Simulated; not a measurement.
# Angle-resolved view of monolayer GaS, part 3 of 3

Wanted: the bands by layer, the work function or ionisation potential, and valence spectra of monolayer GaS.

DFT, PBEsol, plane-wave PAW, scalar-relativistic; PAW set soft_1.

So far, gap on the k-mesh (eV): step 2 (the crystal that the slab is cut from) 1.46.

## 4. Layer-resolved bands, DOS and potential (continued)

Shapes are the site's partial DOS without matrix elements, which overweights lines from ligand s bands. Emission peaks, by row:

| line | energy (eV) | height (%) |
| --- | --- | --- |
| S K-beta | -5.887 | 25.72 |
| S K-beta | -2.037 | 100 |
| S K-beta, E along x | -5.887 | 32.83 |
| S K-beta, E along x | -2.087 | 86.25 |
| S K-beta, E along y | -5.887 | 32.83 |
| S K-beta, E along y | -2.087 | 86.25 |
| S K-beta, E along z | -5.887 | 11.5 |
| S K-beta, E along z | -1.987 | 127.8 |
| S K-beta, E along z | -0.4368 | 65.74 |
| S L2,3 | -14.29 | 26.3 |
| S L2,3 | -11.79 | 100 |
| S L2,3 | -5.987 | 13.8 |
| S L2,3 | -3.437 | 8.084 |
| Ga K-beta valence | -12.04 | 42.99 |
| Ga K-beta valence | -2.487 | 100 |
| Ga K-beta valence, E along x | -11.94 | 50.32 |
| Ga K-beta valence, E along x | -2.537 | 99.04 |
| Ga K-beta valence, E along y | -11.94 | 50.32 |
| Ga K-beta valence, E along y | -2.537 | 99.04 |
| Ga K-beta valence, E along z | -12.44 | 30.13 |
| Ga K-beta valence, E along z | -5.737 | 74.64 |
| Ga K-beta valence, E along z | -1.037 | 123.9 |
| Ga L3-N1 | -12.54 | 23.65 |
| Ga L3-N1 | -6.187 | 100 |
| Ga L3-N1 | -0.9868 | 20.05 |

Broadened DOS, unweighted empty DOS against E, zero at the valence-band maximum; read off at these points:

E (eV), broadened DOS, unweighted empty DOS (states/eV/cell) and a bar:
```
    -0.96       0.00 
    -0.76       0.00 
    -0.56       0.00 
    -0.46       0.00 
    -0.26       0.00 
    -0.06       0.00 
     0.04       0.00 
     0.14       0.00 
     0.24       0.00 
     0.44       0.00 
     0.64       0.00 
     0.84       0.00 
     0.94       0.00 
     1.14       0.00 
     1.34       0.00 
     1.54       0.00 
     1.64       0.00 
     1.84       0.02 
     2.04       0.11 #
     2.24       0.38 ###
     2.34       0.60 ####
     2.54       1.23 #########
     2.74       1.90 ##############
     2.94       2.33 #################
     3.04       2.41 #################
     3.24       2.41 #################
     3.44       2.48 ##################
     3.64       2.57 ##################
     3.74       2.50 ##################
     3.94       1.98 ##############
     4.14       1.25 #########
     4.34       0.93 #######
     4.44       1.05 ########
     4.64       1.84 #############
     4.84       2.82 ####################
     5.04       3.35 ########################
     5.14       3.45 #########################
     5.34       3.71 ##########################
     5.54       4.20 ##############################
```

Recipe: projected DOS times atomic cross section and asymmetry factor (linear light, 0° from the polarisation), occupied states only, Fermi edge at 20 K, a Lorentzian width of 0.2 eV growing by 0.03 eV per eV of binding energy, and a resolution of 0.6 eV. Each atom is damped by exp[−depth/(λ cos θ)], θ = 60° from the normal, λ from the universal curve. Curves are cut 10 eV under the photon energy, above any shell that the free atom's threshold puts out of reach, or at the lower edge of the window: 10.6 eV at 21.2 eV, 16.3 eV at 60 eV, 16.3 eV at 100 eV, 16.3 eV at 1486.7 eV and 16.3 eV at 5414.7 eV. Matrix elements of the solid and inelastic losses aren't modelled, nor non-dipole terms, which matter above 3 keV.

How the area divides among the shells (%):

| shell | 21.2 eV | 60 eV | 100 eV | 1486.7 eV | 5414.7 eV |
| --- | --- | --- | --- | --- | --- |
| S 3s | 0.0 | 11.5 | 5.0 | 12.1 | 37.0 |
| S 3p | 91.2 | 20.0 | 12.4 | 6.1 | 4.3 |
| Ga 4s | 0.1 | 1.8 | 0.9 | 4.8 | 23.7 |
| Ga 4p | 8.6 | 0.2 | 0.2 | 2.4 | 4.4 |
| Ga 3d | 0.0 | 66.6 | 81.6 | 74.5 | 30.6 |

Cross sections used, in Mb an electron:

| shell | 21.2 eV | 60 eV | 100 eV | 1486.7 eV | 5414.7 eV |
| --- | --- | --- | --- | --- | --- |
| S 3s | - | 0.19 | 0.12 | 9.8e-4 | 4.3e-5 |
| S 3p | 1.1 | 0.18 | 0.13 | 2.5e-4 | 3.5e-6 |
| Ga 4s | 0.0091 | 0.060 | 0.038 | 5.8e-4 | 4.1e-5 |
| Ga 4p | 0.35 | 0.013 | 0.0097 | 2.1e-4 | 6.6e-6 |
| Ga 3d | - | 0.76 | 0.81 | 0.0015 | 1.1e-5 |

Regions along c: top from 11.0 to 16.1 Å, middle from 8.7 to 11.0 Å. The top region's edge passes close to a layer, so the weights are only a guide.

States with weight above 0.08 nearest the zero at K of the zone, within the window kept, -6.8 to 5.5 eV (levels that the program groups as degenerate share a row):

| E (eV) | weight, total | weight, top | weight, middle |
| --- | --- | --- | --- |
| -6.72 | 1.00 | 0.34 | 0.31 |
| -5.83 | 1.00 | 0.45 | 0.09 |
| -4.31 | 1.00 | 0.42 | 0.16 |
| -3.89 | 1.00 | 0.46 | 0.09 |
| -2.28 | 1.00 | 0.38 | 0.24 |
| -1.60 | 1.00 | 0.44 | 0.12 |
| -1.42 | 1.00 | 0.22 | 0.56 |
| 2.64 | 1.00 | 0.22 | 0.57 |
| 3.96 | 1.00 | 0.35 | 0.30 |
| 4.98 | 1.00 | 0.20 | 0.59 |

States with weight above 0.08 nearest the zero at Γ of the zone, within the window kept, -6.8 to 5.5 eV (levels that the program groups as degenerate share a row):

| E (eV) | weight, total | weight, top | weight, middle |
| --- | --- | --- | --- |
| -6.11 | 1.00 | 0.20 | 0.59 |
| -3.32 | 1.00 | 0.41 | 0.18 |
| -0.91 | 2.00 | 0.94 | 0.11 |
| -0.80 | 2.00 | 0.96 | 0.08 |
| -0.11 | 1.00 | 0.37 | 0.27 |
| 2.53 | 1.00 | 0.43 | 0.13 |
| 3.52 | 1.00 | 0.44 | 0.12 |
| 5.25 | 2.00 | 0.64 | 0.72 |

States with weight above 0.08 nearest the zero at M of the zone, within the window kept, -6.8 to 5.5 eV (levels that the program groups as degenerate share a row):

| E (eV) | weight, total | weight, top | weight, middle |
| --- | --- | --- | --- |
| -6.10 | 1.00 | 0.45 | 0.09 |
| -3.14 | 1.00 | 0.31 | 0.39 |
| -2.24 | 1.00 | 0.45 | 0.10 |
| -2.01 | 1.00 | 0.47 | 0.06 |
| -1.87 | 1.00 | 0.43 | 0.13 |
| -1.26 | 1.00 | 0.27 | 0.46 |
| 2.40 | 1.00 | 0.31 | 0.38 |
| 2.74 | 1.00 | 0.41 | 0.17 |
| 4.54 | 1.00 | 0.37 | 0.26 |
| 4.78 | 1.00 | 0.35 | 0.29 |

The largest force component on a free atom is 0.052 eV/Å, a little over the usual target of 0.03 eV/Å.

## 5. Outcome

| Quantity | Value |
| --- | --- |
| ionisation potential | 6.22 eV |
| electron affinity (Kohn–Sham) | 3.82 eV |

What this shows: The valence top of monolayer GaS lies 6.22 eV below the vacuum and the lowest empty level 3.82 eV. The gap on the path is indirect, from a point between K and Γ to M. The scalar-relativistic gap is 0.94 eV wider than in the crystal as given, the usual direction, since the bands that disperse along the stacking narrow in few sheets; relaxation of the sheet may add to it. At 21.2 eV the valence spectrum has its highest listed peaks within 10.2 eV at 2.0 eV (S 3p) and 5.9 eV (S 3p). At 1486.7 eV the valence spectrum has its highest listed peaks within 13 eV at 2.1 eV (S 3p), 6.0 eV (Ga 4s) and 11.9 eV (S 3s), and the deeper Ga 3d line at 14.1 eV is higher still (without the spin–orbit splitting that a measurement shows). The shell named is the one with most of the intensity, cross sections included, not always the one with most states there. In the main run, from 1486.7 eV towards hard X-rays the S 3s share grows by 25 points, as its cross section falls more slowly with photon energy than those of the shells it gains on. The in-plane lattice is the parent's, not this functional's own, and band edges are sensitive to such strain. Semilocal functionals put filled localised shells such as Ga 3d too near the top of the filled states. The affinity uses the Kohn–Sham gap, which is too small, so the true affinity is lower and the true ionisation potential usually higher.

Measured cost of the runs behind these results (GaS, cutoff 420 eV), all on 4 threads of Arm Neoverse V1, shared host:

| run | level | atoms | k-mesh | dense mesh | wall time |
| --- | --- | --- | --- | --- | --- |
| SCF and DOS | PBEsol | 8 | 12×12×2 | 12×12×4 | 12 s |
| relaxation of atoms | PBEsol+D3(BJ) | 4 | 6×6×1 | – | 3.1 s |
| SCF, states at listed k-points and DOS | PBEsol | 4 | 12×12×1 | – | 10 s |

[Logs are printed without paths, hosts, clocks, repeated set-up lines and the standing remarks that a program may print on its own settings, such as how far it seeks lower states.]

[Hosts, paths, dates, database ids (printed as entryN), source tags and the programs' standing remarks are cut or masked in the printed files.]

[Maps of the electrostatic potential energy from the program leave out the sawtooth potential of an applied field or a dipole correction, so their vacuum need not be flat; work functions include it.]
